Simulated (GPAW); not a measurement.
# Monolayer TaSeS: surface electronic structure, part 4 of 8

Aim: the bands that angle-resolved photoemission would see on monolayer TaSeS, and the vacuum level. Spin–orbit coupling is left out of the bands unless a step names it.

GPAW 26.7.0; DFT, PBEsol, PAW datasets of GPAW, plane waves, scalar-relativistic.

So far, work function, upper face (eV): step 3 (relaxation) 5.05.

**4. Layer-resolved bands, DOS and potential (continued)**

Peaks of A(k,E) at the labelled points: for each region the eleven nearest the zero at most, each over 6 % of that point's highest, and the highest may be left out; weight and spread sum the levels within three half widths or 0.3 eV, so near peaks share levels. Peaks of the spectral function, the first 40 of 72 rows:

```
point  weight on  E (eV)  A (1/eV)  weight near the peak  rms spread of levels (eV)
    K      total   -5.38     10.21                     4                      0.078
    K      total   -5.22     11.16                     6                      0.129
    K      total   -5.08     10.13                     4                      0.081
    K      total   -3.46     20.59                     6                      0.034
    K      total    1.22      9.05                     6                      0.136
    K      total     1.5     15.27                     6                      0.136
    K        top   -5.36     3.755                 1.872                      0.079
    K        top   -5.24      5.22                 1.872                      0.079
    K        top    -3.5     6.119                 1.882                      0.039
    K        top    1.22     1.014                 0.854                      0.122
    K        top    1.48     2.453                 0.854                      0.122
    K     middle   -5.22     1.325                 0.728                      0.124
    K     middle   -5.08      1.61                 0.578                      0.079
    K     middle   -3.48     3.577                 1.025                      0.031
    K     middle     1.2     5.075                 2.031                       0.13
    K     middle    1.48     6.303                 2.798                      0.141
    K     bottom   -5.38     2.572                 0.584                       0.01
    K     bottom   -5.06     4.194                 1.027                      0.008
    K     bottom   -3.44     7.353                  1.93                      0.017
    K     bottom     1.5     3.249                 0.944                      0.083
    Γ      total   -6.12     7.973                     2                          0
    Γ      total    -3.7     15.77                     4                          0
    Γ      total   -2.58     8.049                     2                          0
    Γ      total   -0.38      16.5                     4                          0
    Γ      total    0.06     16.86                     6                      0.143
    Γ      total    0.36     9.154                     2                      0.001
    Γ        top   -6.12     2.237                 0.561                          0
    Γ        top    -3.7      4.57                  1.16                          0
    Γ        top   -2.58     2.002                 0.497                          0
    Γ        top   -0.38      4.97                 1.232                          0
    Γ        top    0.06     1.901                 1.045                      0.147
    Γ        top    0.36     2.737                 0.649                      0.001
    Γ     middle   -6.12     2.977                 0.748                          0
    Γ     middle    -3.7     4.925                 1.252                          0
    Γ     middle   -2.58     0.848                 0.205                          0
    Γ     middle   -0.38     1.017                 0.193                          0
    Γ     middle    0.06      7.05                 2.103                      0.113
    Γ     middle    0.34     1.851                 2.103                      0.113
    Γ     bottom   -6.12     1.681                 0.422                          0
    Γ     bottom    -3.7      1.48                 0.372                          0
```

From the Fermi level. The planar mean, electrostatic potential by z:

```
z (Å)  planar mean, electrostatic potential (eV)
  0.0                                       4.87
  0.5                                       4.68
  1.0                                       4.68
  1.5                                       4.68
  2.0                                       4.68
  2.5                                       4.68
  3.0                                       4.68
  3.5                                       4.68
  4.0                                       4.68
  4.5                                       4.67
  5.0                                       4.66
  5.5                                       4.58
  6.0                                       4.20
  6.5                                       2.48
  7.0                                      -4.72
  7.5                                      -18.6
  8.0                                      -8.82
  8.5                                      -7.06
  9.0                                      -18.0
  9.5                                      -16.2
 10.0                                      -7.38
 10.5                                      -14.3
 11.0                                      -8.41
 11.5                                       1.83
 12.0                                       4.41
 12.5                                       4.92
 13.0                                       5.03
 13.5                                       5.05
 14.0                                       5.05
 14.5                                       5.05
 15.0                                       5.05
 15.5                                       5.05
 16.0                                       5.05
 16.5                                       5.05
 17.0                                       5.05
 17.5                                       5.05
 18.0                                       4.98
```

The DOS has structure finer than the step of the table below, so its rows give means over 0.5 eV, whole bins alone (the curve runs from -16 to 4.6 eV). Peaks (eV: height): -13.20: 5.08, -4.90: 4.46, -3.70: 5.67, -2.80: 2.88, -2.40: 3.25, 2.10: 3.02, 4.00: 2.77.

The DOS by E, zero at the Fermi level; means over each step:

```
E (eV)  DOS (states/eV/cell)
 -15.5                     0
 -15.0                0.0421
 -14.5                 0.487
 -14.0                 0.678
 -13.5                  2.27
 -13.0                  3.98
 -12.5                 0.548
 -12.0                     0
 -11.5                     0
 -11.0                     0
 -10.5                     0
 -10.0                     0
  -9.5                     0
  -9.0                     0
  -8.5                     0
  -8.0                     0
  -7.5                     0
  -7.0                0.0189
  -6.5                 0.630
  -6.0                  1.43
  -5.5                  1.75
  -5.0                  3.31
  -4.5                  1.93
  -4.0                  3.72
  -3.5                  3.47
  -3.0                  1.96
  -2.5                  2.68
  -2.0                  1.97
  -1.5                 0.848
  -1.0                 0.603
  -0.5                  1.15
   0.0                  1.65
   0.5                  1.11
   1.0                  1.82
   1.5                  1.98
   2.0                  2.12
   2.5                  1.81
   3.0                 0.765
   3.5                  2.49
   4.0                  2.32
```

Electrostatic potential energy averaged over the atom's compensation charge by atom:

```
atom  electrostatic potential energy averaged over the atom's compensation charge (eV)
  S1                                                                              -188
 Ta2                                                                               -93
 Se3                                                                              -183
```

States with weight above 0.08 nearest the zero at K of the zone, within the window kept, -6.6 to 1.7 eV (levels that the program groups as degenerate share a row):

```
E (eV)  weight, total  weight, top  weight, middle  weight, bottom  spin
 -3.46           1.00         0.01            0.29            0.51  down
 -3.46           1.00         0.01            0.29            0.51    up
 -3.44           1.00         0.38            0.02            0.41  down
 -3.44           1.00         0.38            0.02            0.41    up
  1.21           1.00         0.10            0.58            0.04  down
  1.21           1.00         0.10            0.58            0.04    up
  1.47           1.00         0.19            0.43            0.15  down
  1.47           1.00         0.19            0.43            0.15    up
  1.51           1.00         0.13            0.38            0.28  down
  1.52           1.00         0.13            0.38            0.28    up
```

States with weight above 0.08 nearest the zero at Γ of the zone, within the window kept, -6.6 to 1.7 eV (levels that the program groups as degenerate share a row):

```
E (eV)  weight, total  weight, top  weight, middle  weight, bottom  spin
 -3.71           2.00         0.58            0.63            0.19  down
 -3.71           2.00         0.58            0.63            0.19    up
 -2.58           1.00         0.25            0.10            0.36  down
 -2.58           1.00         0.25            0.10            0.36    up
 -0.39           2.00         0.62            0.10            0.86  down
 -0.39           2.00         0.62            0.10            0.86    up
  0.05           2.00         0.20            0.88            0.15  down
  0.05           2.00         0.20            0.88            0.15    up
  0.36           1.00         0.32            0.17            0.18  down
  0.36           1.00         0.32            0.17            0.18    up
```

States with weight above 0.08 nearest the zero at M of the zone, within the window kept, -6.6 to 1.7 eV (levels that the program groups as degenerate share a row):

```
E (eV)  weight, total  weight, top  weight, middle  weight, bottom  spin
 -4.18           1.00         0.36            0.27            0.18  down
 -4.18           1.00         0.36            0.27            0.18    up
 -3.74           1.00         0.40            0.13            0.14  down
 -3.74           1.00         0.40            0.13            0.14    up
 -2.77           1.00         0.22            0.18            0.38  down
 -2.77           1.00         0.22            0.18            0.38    up
 -1.74           1.00         0.24            0.07            0.45  down
 -1.74           1.00         0.24            0.07            0.45    up
 -1.06           1.00         0.30            0.25            0.14  down
 -1.06           1.00         0.30            0.25            0.14    up
```

The largest force component on a free atom is 0.005 eV/Å, so the atoms are at rest for these settings too. The starting moments died away, so the state found is non-magnetic.

The run (GPAW, SCF and bands, PBEsol, TaSeS, 3 atoms, k-mesh 12×12×1, cutoff 420 eV) took 2.5 min on 4 MPI ranks of Arm Neoverse V1, shared host.

(Continued in part 5 of 8.)

[Logs are printed without paths, hosts, clocks, repeated set-up lines and the standing remarks that a program may print on its own settings, such as how far it seeks lower states.]

[Hosts, paths, dates, database ids (printed as entryN), source tags and the programs' standing remarks are cut or masked in the printed files.]

[Maps of the electrostatic potential energy from the unnamed code leave out the sawtooth potential of an applied field or a dipole correction, so their vacuum need not be flat; work functions include it.]
